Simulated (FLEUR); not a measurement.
# Magnetic state of FeP from several starts, part 2 of 3

Aim: find out whether FeP carries moments, and which collinear order costs least.

FLEUR MaX-R8.1; PBE; all-electron FLAPW, Dirac cores, scalar-relativistic bands.

So far, largest spin moment in the muffin-tin sphere (μB): step 2 (order 1, typed as ferro ++++) 0.469.

## 3. Run 2 (antiferro ++--)

Reversing part of the moments tests the sign of the couplings between them.

inp.xml reads:

```
<?xml version="1.0" encoding="UTF-8" standalone="no"?>
<fleurInput fleurInputVersion="0.39">
   <comment>
      FeP
   </comment>
   <calculationSetup>
      <cutoffs Kmax="4.4" Gmax="13.2" GmaxXC="13.2" numbands="0"/>
      <scfLoop itmax="90" minDistance="0.00002" maxIterBroyd="15" imix="Anderson" alpha="0.05" precondParam="0.0" spinf="2.0" sdNocoIR="T"/>
      <coreElectrons ctail="T" frcor="F" kcrel="0" coretail_lmax="0"/>
      <xcFunctional name="pbe" relativisticCorrections="F"/>
      <magnetism jspins="2"/>
      <soc l_soc="F" theta="0.0" phi="0.0" spav="F"/>
      <expertModes spex="0" secvar="F"/>
      <geometryOptimization l_f="F" forcealpha="1.0" forcemix="BFGS" epsdisp="0.00001" epsforce="0.00001"/>
      <ldaU l_linMix="F" mixParam="0.05" spinf="1.0"/>
   </calculationSetup>
   <cell>
      <bzIntegration valenceElectrons="84.0" mode="hist" fermiSmearingEnergy="0.00183747">
         <kPointListSelection listName="default-1"/>
         <xi:include xmlns:xi="http://www.w3.org/2001/XInclude" href="kpts.xml"> </xi:include>
      </bzIntegration>
      <xi:include xmlns:xi="http://www.w3.org/2001/XInclude" href="sym.xml"> </xi:include>
      <bulkLattice scale="1.0">
         <bravaisMatrix>
            <row-1>    9.8020094083002007     0.0000000000000000     0.0000000000000000</row-1>
            <row-2>    0.0000000000000000     5.8449229033877996     0.0000000000000000</row-2>
            <row-3>    0.0000000000000000     0.0000000000000000    10.9471834398077998</row-3>
         </bravaisMatrix>
      </bulkLattice>
   </cell>
   <atomSpecies>
      <species name="Iron (Fe) 2.800" element="Fe" atomicNumber="26">
         <mtSphere radius="2.45" gridPoints="811" logIncrement="0.015"/>
         <atomicCutoffs lmax="10" lnonsphr="8"/>
         <electronConfig flipSpins="F">
            <coreConfig>(1s1/2) (2s1/2) (2p1/2) (2p3/2)</coreConfig>
            <valenceConfig>(3s1/2) (3p1/2) (3p3/2) (4s1/2) (3d3/2) (3d5/2)</valenceConfig>
            <stateOccupation state="(3d3/2)" spinUp="1.4" spinDown="1.0"/>
            <stateOccupation state="(3d5/2)" spinUp="3.0" spinDown="0.6"/>
         </electronConfig>
         <energyParameters s="4" p="4" d="3" f="4"/>
         <lo type="SCLO" l="0" n="3" eDeriv="0"/>
         <lo type="SCLO" l="1" n="3" eDeriv="0"/>
      </species>
      <species name="Iron (Fe) -2.800" element="Fe" atomicNumber="26">
         <mtSphere radius="2.45" gridPoints="811" logIncrement="0.015"/>
         <atomicCutoffs lmax="10" lnonsphr="8"/>
         <electronConfig flipSpins="F">
            <coreConfig>(1s1/2) (2s1/2) (2p1/2) (2p3/2)</coreConfig>
            <valenceConfig>(3s1/2) (3p1/2) (3p3/2) (4s1/2) (3d3/2) (3d5/2)</valenceConfig>
            <stateOccupation state="(3d3/2)" spinUp="1.0" spinDown="1.4"/>
            <stateOccupation state="(3d5/2)" spinUp="0.6" spinDown="3.0"/>
         </electronConfig>
         <energyParameters s="4" p="4" d="3" f="4"/>
         <lo type="SCLO" l="0" n="3" eDeriv="0"/>
         <lo type="SCLO" l="1" n="3" eDeriv="0"/>
      </species>
      <species name="Phosphorous (P)" element="P" atomicNumber="15">
         <mtSphere radius="1.65" gridPoints="547" logIncrement="0.021"/>
         <atomicCutoffs lmax="6" lnonsphr="4"/>
         <electronConfig flipSpins="F">
            <coreConfig>(1s1/2) (2s1/2) (2p1/2) (2p3/2)</coreConfig>
            <valenceConfig>(3s1/2) (3p1/2) (3p3/2)</valenceConfig>
            <stateOccupation state="(3p1/2)" spinUp="0.500000" spinDown="0.500000"/>
            <stateOccupation state="(3p3/2)" spinUp="1.000000" spinDown="1.000000"/>
         </electronConfig>
         <energyParameters s="3" p="3" d="3" f="4"/>
      </species>
   </atomSpecies>
   <atomGroups>
      <atomGroup species="Iron (Fe) 2.800">
         <relPos label="                   1">-.0050000000 -1.000/4.000 1.000/5.000</relPos>
         <relPos label="                   2">.0050000000 1.000/4.000 -1.000/5.000</relPos>
         <force calculate="T" relaxXYZ="TTT"/>
      </atomGroup>
      <atomGroup species="Iron (Fe) -2.800">
         <relPos label="                   3">-.4950000000 1.000/4.000 -3.000/10.000</relPos>
         <relPos label="                   4">.4950000000 -1.000/4.000 3.000/10.000</relPos>
         <force calculate="T" relaxXYZ="TTT"/>
      </atomGroup>
      <atomGroup species="Phosphorous (P)">
         <relPos label="                   5">-.1900000000 -1.000/4.000 -.4300000000</relPos>
         <relPos label="                   6">.1900000000 1.000/4.000 .4300000000</relPos>
         <force calculate="T" relaxXYZ="TTT"/>
      </atomGroup>
      <atomGroup species="Phosphorous (P)">
         <relPos label="                   7">-.3100000000 1.000/4.000 .0700000000</relPos>
         <relPos label="                   8">.3100000000 -1.000/4.000 -.0700000000</relPos>
         <force calculate="T" relaxXYZ="TTT"/>
      </atomGroup>
   </atomGroups>
   <output dos="F" band="F" slice="F">
      <bandDOS minEnergy="-.5*Htr" maxEnergy="0.5*Htr" sigma="0.015" storeEVData="T"/>
      <plotting iplot="0" polar="F">
         <plot TwoD="T" vec1="  1.0  0.0  0.0" vec2="  0.0  1.0  0.0" vec3="  0.0  0.0  1.0" zero="  0.0  0.0  0.0" file="plot"/>
      </plotting>
      <moessbauerParams electricFieldGradient="F" isomerShift="F" coreHyperfine="F" valenceHyperfine="F"/>
   </output>
</fleurInput>
```

crystal.txt reads:

```
FeP
&input film=F cartesian=F /
5.18700000000  0.00000000000  0.00000000000
0.00000000000  3.09300000000  0.00000000000
0.00000000000  0.00000000000  5.79300000000
1.8897261246
1.0 1.0 1.0

8
26 0.99500000000  0.75000000000  0.20000000000 : 2.800
26 0.00500000000  0.25000000000  0.80000000000 : 2.800
26 0.50500000000  0.25000000000  0.70000000000 : -2.800
26 0.49500000000  0.75000000000  0.30000000000 : -2.800
15 0.81000000000  0.75000000000  0.57000000000
15 0.19000000000  0.25000000000  0.43000000000
15 0.69000000000  0.25000000000  0.07000000000
15 0.31000000000  0.75000000000  0.93000000000

&kpt div1=6 div2=10 div3=6 gamma=T /
```

Started as:

```sh
$ OMP_NUM_THREADS=1 inpgen -f crystal.txt > inpgen.log  # inp.xml is then edited as shown
$ OMP_NUM_THREADS=1 mpirun -n 4 fleur_MPI > fleur.log
```

The log of the run:

```text
[banner, memory and clock lines left out]
Welcome to FLEUR        (www.flapw.de)
      MaX-Release 8.1          (www.max-centre.eu)

 ========== k-point set info ==========
 Selected k-point list: default-1
 k-point list type: mesh
 6 x 10 x 6
 Number of k points: 120

 ------------Calculation Setup---------------------------
 Number of PE/node        :            4
 Number of OMP-threads    :            1
 k-points in parallel     :            4
 pe's per k-point         :            1
 No of k-point loops      :           30
 Eigenvalue solver        :       lapack
 Number of basis functions:          972
 Approximate size of matrices (H+S) per k-point:         0.014 GB
 Iteration:     1   Distance:      24.68835062 me/bohr^3
 Iteration:     2   Distance:      23.79739742 me/bohr^3
 Iteration:     3   Distance:      14.56319444 me/bohr^3
 Iteration:     4   Distance:       6.43312641 me/bohr^3
 Iteration:     5   Distance:       7.63562454 me/bohr^3
 Iteration:     6   Distance:       4.29489736 me/bohr^3
 Iteration:     7   Distance:       4.21448352 me/bohr^3
 Iteration:     8   Distance:       1.59517608 me/bohr^3
 Iteration:     9   Distance:       0.92832033 me/bohr^3
 Iteration:    10   Distance:       0.52635715 me/bohr^3
 Iteration:    11   Distance:       0.51847973 me/bohr^3
 Iteration:    12   Distance:       0.36242891 me/bohr^3
 Iteration:    13   Distance:       0.20188122 me/bohr^3
 Iteration:    14   Distance:       0.23172607 me/bohr^3
 Iteration:    15   Distance:       0.06604952 me/bohr^3
 Iteration:    16   Distance:       0.06474629 me/bohr^3
 Iteration:    17   Distance:       0.03568420 me/bohr^3
 Iteration:    18   Distance:       0.02832113 me/bohr^3
 Iteration:    19   Distance:       0.01578386 me/bohr^3
 Iteration:    20   Distance:       0.01072094 me/bohr^3
 Iteration:    21   Distance:       0.00644190 me/bohr^3
 Iteration:    22   Distance:       0.00608168 me/bohr^3
 Iteration:    23   Distance:       0.00206615 me/bohr^3
 Iteration:    24   Distance:       0.00043592 me/bohr^3
 Iteration:    25   Distance:       0.00032642 me/bohr^3
 Iteration:    26   Distance:       0.00022324 me/bohr^3
 Iteration:    27   Distance:       0.00005598 me/bohr^3
 Iteration:    28   Distance:       0.00001470 me/bohr^3

 ********************************************************************
 Run finished successfully
 Stop message:
   all done
 ********************************************************************

--- out.xml (last complete iteration) ---
<iteration numberForCurrentRun="   28" overallNumber="   28">
         [... left out ...]
         <bandgap value="0.0000040093" units="eV"/>
         <sumValenceSingleParticleEnergies value="-43.5249394449" units="Htr"/>
         <FermiEnergy value="0.4415616004" units="Htr"/>
         <valenceDensity>
            <mtCharges spin="1">
               <mtCharge atomType="1" total="8.2118508" s="1.2243675" p="3.3252214" d="3.6243579" f="0.0298812"/>
               <mtCharge atomType="2" total="7.5637496" s="1.2168402" p="3.3201373" d="2.9884985" f="0.0300442"/>
               <mtCharge atomType="3" total="0.8480429" s="0.3543287" p="0.4520899" d="0.0394310" f="0.0019513"/>
               <mtCharge atomType="4" total="0.8503441" s="0.3542349" p="0.4539231" d="0.0399900" f="0.0019551"/>
            </mtCharges>
            <mtCharges spin="2">
               <mtCharge atomType="1" total="7.5637525" s="1.2168403" p="3.3201374" d="2.9885013" f="0.0300441"/>
               <mtCharge atomType="2" total="8.2118532" s="1.2243677" p="3.3252217" d="3.6243599" f="0.0298811"/>
               <mtCharge atomType="3" total="0.8503437" s="0.3542349" p="0.4539226" d="0.0399900" f="0.0019551"/>
               <mtCharge atomType="4" total="0.8480418" s="0.3543285" p="0.4520891" d="0.0394310" f="0.0019513"/>
            </mtCharges>
            <spinDependentCharge spin="1" total="41.9999967" interstitial="7.0520220" mtSpheres="34.9479747"/>
            <spinDependentCharge spin="2" total="42.0000033" interstitial="7.0520211" mtSpheres="34.9479822"/>
            <totalCharge value="83.9999999999"/>
         </valenceDensity>
         [... left out ...]
         <magneticMomentsInMTSpheres units="muBohr">
            <globalMagMoment atomType="1" vec="0.00000   0.00000   0.64810"/>
            <localMagMoment atomType="1" vec="0.00000   0.00000   0.64810"/>
            <globalMagMoment atomType="2" vec="0.00000   0.00000  -0.64810"/>
            <localMagMoment atomType="2" vec="0.00000   0.00000  -0.64810"/>
            <globalMagMoment atomType="3" vec="0.00000   0.00000  -0.00230"/>
            <localMagMoment atomType="3" vec="0.00000   0.00000  -0.00230"/>
            <globalMagMoment atomType="4" vec="0.00000   0.00000   0.00230"/>
            <localMagMoment atomType="4" vec="0.00000   0.00000   0.00230"/>
         </magneticMomentsInMTSpheres>
         [... left out ...]
         <totalEnergy value="    -6459.7987283016" units="Htr">
            <sumOfEigenvalues value="    -3678.5361272740">
               <coreElectrons value="-3635.0111878290"/>
               <valenceElectrons value="-43.5249394449"/>
            </sumOfEigenvalues>
            <densityCoulombPotentialIntegral value="-9801.5922400319"/>
            <densityEffectivePotentialIntegral value="-10212.4526125281"/>
            <chargeDenXCDenIntegral value="-316.9267187142"/>
            <FockExchangeEnergyValence value="0.0000000000"/>
            <FockExchangeEnergyCore value="0.0000000000"/>
         [... left out ...]
            <tkbTimesEntropy value="0.0008799654"/>
            <freeEnergy value="-6459.7996082670"/>
            <extrapolationTo0K value="-6459.7991682843"/>
         </totalEnergy>
         <densityConvergence units="me/bohr^3">
            <chargeDensity spin="1" distance="0.0000100431"/>
            <chargeDensity spin="2" distance="0.0000096361"/>
            <overallChargeDensity distance="0.0000147032"/>
            <spinDensity distance="0.0000130862"/>
         </densityConvergence>
      </iteration>
```

The job ended after 11 min (4 MPI ranks of Intel Xeon Platinum 8488C (Sapphire Rapids), shared host; peak memory 0.77 GiB).

Spin moment in the muffin-tin sphere by atom:

```csv
atom,spin moment in the muffin-tin sphere (μB)
Fe1,0.648
Fe2,0.648
Fe3,-0.648
Fe4,-0.648
P5,-0.002
P6,-0.002
P7,0.002
P8,0.002
```

Numbers from this step:

```yaml
free_energy: -175780.1022 eV
program_s_band_gap_on_this_mesh_in_a_metal_only_a_level_spacing: 4.01e-6 eV
magnetization: 0 μB
final_state: antiferromagnetic
```

It lies 11.0 meV a seeded atom under the first start, and its largest moment is 0.648 μB against 0.469 μB.

## 4. Run 3 (antiferro +-+-)

An opposed order shows whether neighbours prefer unlike signs.

Changes to inp.xml since step 3:

```diff
@@ -72,3 +72,3 @@
          <relPos label="                   1">-.0050000000 -1.000/4.000 1.000/5.000</relPos>
-         <relPos label="                   2">.0050000000 1.000/4.000 -1.000/5.000</relPos>
+         <relPos label="                   3">-.4950000000 1.000/4.000 -3.000/10.000</relPos>
          <force calculate="T" relaxXYZ="TTT"/>
@@ -76,3 +76,3 @@
       <atomGroup species="Iron (Fe) -2.800">
-         <relPos label="                   3">-.4950000000 1.000/4.000 -3.000/10.000</relPos>
+         <relPos label="                   2">.0050000000 1.000/4.000 -1.000/5.000</relPos>
          <relPos label="                   4">.4950000000 -1.000/4.000 3.000/10.000</relPos>
@@ -82,3 +82,3 @@
          <relPos label="                   5">-.1900000000 -1.000/4.000 -.4300000000</relPos>
-         <relPos label="                   6">.1900000000 1.000/4.000 .4300000000</relPos>
+         <relPos label="                   7">-.3100000000 1.000/4.000 .0700000000</relPos>
          <force calculate="T" relaxXYZ="TTT"/>
@@ -86,3 +86,3 @@
       <atomGroup species="Phosphorous (P)">
-         <relPos label="                   7">-.3100000000 1.000/4.000 .0700000000</relPos>
+         <relPos label="                   6">.1900000000 1.000/4.000 .4300000000</relPos>
          <relPos label="                   8">.3100000000 -1.000/4.000 -.0700000000</relPos>
```

Changes to crystal.txt since step 3:

```diff
@@ -10,4 +10,4 @@
 26 0.99500000000  0.75000000000  0.20000000000 : 2.800
-26 0.00500000000  0.25000000000  0.80000000000 : 2.800
-26 0.50500000000  0.25000000000  0.70000000000 : -2.800
+26 0.00500000000  0.25000000000  0.80000000000 : -2.800
+26 0.50500000000  0.25000000000  0.70000000000 : 2.800
 26 0.49500000000  0.75000000000  0.30000000000 : -2.800
```

The log of the run:

```text
[banner, memory and clock lines left out]
Welcome to FLEUR        (www.flapw.de)
      MaX-Release 8.1          (www.max-centre.eu)

 ========== k-point set info ==========
 Selected k-point list: default-1
 k-point list type: mesh
 6 x 10 x 6
 Number of k points: 96

 [... set-up left out ...]
 Iteration:     1   Distance:      23.86957629 me/bohr^3
 Iteration:     2   Distance:      22.92739393 me/bohr^3
 Iteration:     3   Distance:      13.88367805 me/bohr^3
 Iteration:     4   Distance:       5.73780290 me/bohr^3
 Iteration:     5   Distance:       7.66915766 me/bohr^3
[...]
<sumOfEigenvalues value="    -3678.5184122888">
               <coreElectrons value="-3634.9984323841"/>
               <valenceElectrons value="-43.5199799047"/>
            </sumOfEigenvalues>
         [... left out ...]
            <freeEnergy value="-6459.8007001592"/>
            <extrapolationTo0K value="-6459.8003979284"/>
         </totalEnergy>
         <densityConvergence units="me/bohr^3">
            <chargeDensity spin="1" distance="0.0000078387"/>
            <chargeDensity spin="2" distance="0.0000079482"/>
            <overallChargeDensity distance="0.0000073102"/>
            <spinDensity distance="0.0000139928"/>
         </densityConvergence>
      </iteration>
```

Run time: 22 min. Hardware: 4 MPI ranks; peak memory 0.87 GiB; 86 min of CPU time.

Spin moment in the muffin-tin sphere by atom:

```csv
atom,spin moment in the muffin-tin sphere (μB)
Fe1,0.748
Fe2,-0.748
Fe3,0.748
Fe4,-0.748
P5,0.000
P6,0.000
P7,0.000
P8,0.000
```

Numbers from this step:

* free energy: -175780.1319 eV
* program's band gap on this mesh (in a metal only a level spacing): 9.44e-7 eV
* magnetization: 0 μB
* final state: antiferromagnetic

It lies 18.4 meV a seeded atom under the first start, and its largest moment is 0.748 μB against 0.469 μB.

## 5. Run 4 (antiferro +--+)

An opposed order shows whether neighbours prefer unlike signs.

Changes to inp.xml since step 4:

```diff
@@ -72,3 +72,3 @@
          <relPos label="                   1">-.0050000000 -1.000/4.000 1.000/5.000</relPos>
-         <relPos label="                   3">-.4950000000 1.000/4.000 -3.000/10.000</relPos>
+         <relPos label="                   4">.4950000000 -1.000/4.000 3.000/10.000</relPos>
          <force calculate="T" relaxXYZ="TTT"/>
@@ -77,3 +77,3 @@
          <relPos label="                   2">.0050000000 1.000/4.000 -1.000/5.000</relPos>
-         <relPos label="                   4">.4950000000 -1.000/4.000 3.000/10.000</relPos>
+         <relPos label="                   3">-.4950000000 1.000/4.000 -3.000/10.000</relPos>
          <force calculate="T" relaxXYZ="TTT"/>
@@ -82,3 +82,3 @@
          <relPos label="                   5">-.1900000000 -1.000/4.000 -.4300000000</relPos>
-         <relPos label="                   7">-.3100000000 1.000/4.000 .0700000000</relPos>
+         <relPos label="                   8">.3100000000 -1.000/4.000 -.0700000000</relPos>
          <force calculate="T" relaxXYZ="TTT"/>
@@ -87,3 +87,3 @@
          <relPos label="                   6">.1900000000 1.000/4.000 .4300000000</relPos>
-         <relPos label="                   8">.3100000000 -1.000/4.000 -.0700000000</relPos>
+         <relPos label="                   7">-.3100000000 1.000/4.000 .0700000000</relPos>
          <force calculate="T" relaxXYZ="TTT"/>
```

Changes to crystal.txt since step 4:

```diff
@@ -11,4 +11,4 @@
 26 0.00500000000  0.25000000000  0.80000000000 : -2.800
-26 0.50500000000  0.25000000000  0.70000000000 : 2.800
-26 0.49500000000  0.75000000000  0.30000000000 : -2.800
+26 0.50500000000  0.25000000000  0.70000000000 : -2.800
+26 0.49500000000  0.75000000000  0.30000000000 : 2.800
 15 0.81000000000  0.75000000000  0.57000000000
```

The log of the run:

```text
[banner, memory and clock lines left out]
Welcome to FLEUR        (www.flapw.de)
      MaX-Release 8.1          (www.max-centre.eu)

 ========== k-point set info ==========
 Selected k-point list: default-1
 k-point list type: mesh
 6 x 10 x 6
 Number of k points: 96

 [... set-up left out ...]
 Iteration:     1   Distance:      23.75842767 me/bohr^3
 Iteration:     2   Distance:      22.87822929 me/bohr^3
 Iteration:     3   Distance:      14.87928483 me/bohr^3
 Iteration:     4   Distance:       7.29312471 me/bohr^3
 Iteration:     5   Distance:       9.41696966 me/bohr^3
[...]
<sumOfEigenvalues value="    -3678.5229535633">
               <coreElectrons value="-3635.0118187187"/>
               <valenceElectrons value="-43.5111348446"/>
            </sumOfEigenvalues>
         [... left out ...]
            <freeEnergy value="-6459.8002577876"/>
            <extrapolationTo0K value="-6459.7999296887"/>
         </totalEnergy>
         <densityConvergence units="me/bohr^3">
            <chargeDensity spin="1" distance="0.0000083598"/>
            <chargeDensity spin="2" distance="0.0000083765"/>
            <overallChargeDensity distance="0.0000101428"/>
            <spinDensity distance="0.0000133128"/>
         </densityConvergence>
      </iteration>
```

The job ended after 20 min (4 MPI ranks; peak memory 0.87 GiB).

Numbers from this step:

```
free energy                                                       : -175780.1199 eV
program's band gap on this mesh (in a metal only a level spacing) : 1.96e-6 eV
magnetization                                                     : 0 μB
final state                                                       : antiferromagnetic
largest moment                                                    : 0.6219 μB
```

It lies 15.4 meV a seeded atom under the first start, and its largest moment is 0.622 μB against 0.469 μB.

(Part 2 of 3 ends here.)

[Logs and program files are shortened in this print: banners, set-up blocks, solver, clock and traceback lines can be left out without a mark of their own.]

[Logs are printed without paths, hosts, clocks, repeated set-up lines and the standing remarks that a program may print on its own settings, such as how far it seeks lower states.]

[Hosts, paths, dates, database ids (printed as entryN), source tags and the programs' standing remarks are cut or masked in the printed files.]

[Where a cell is said to come from a database of computed structures, the database is the Materials Project.]
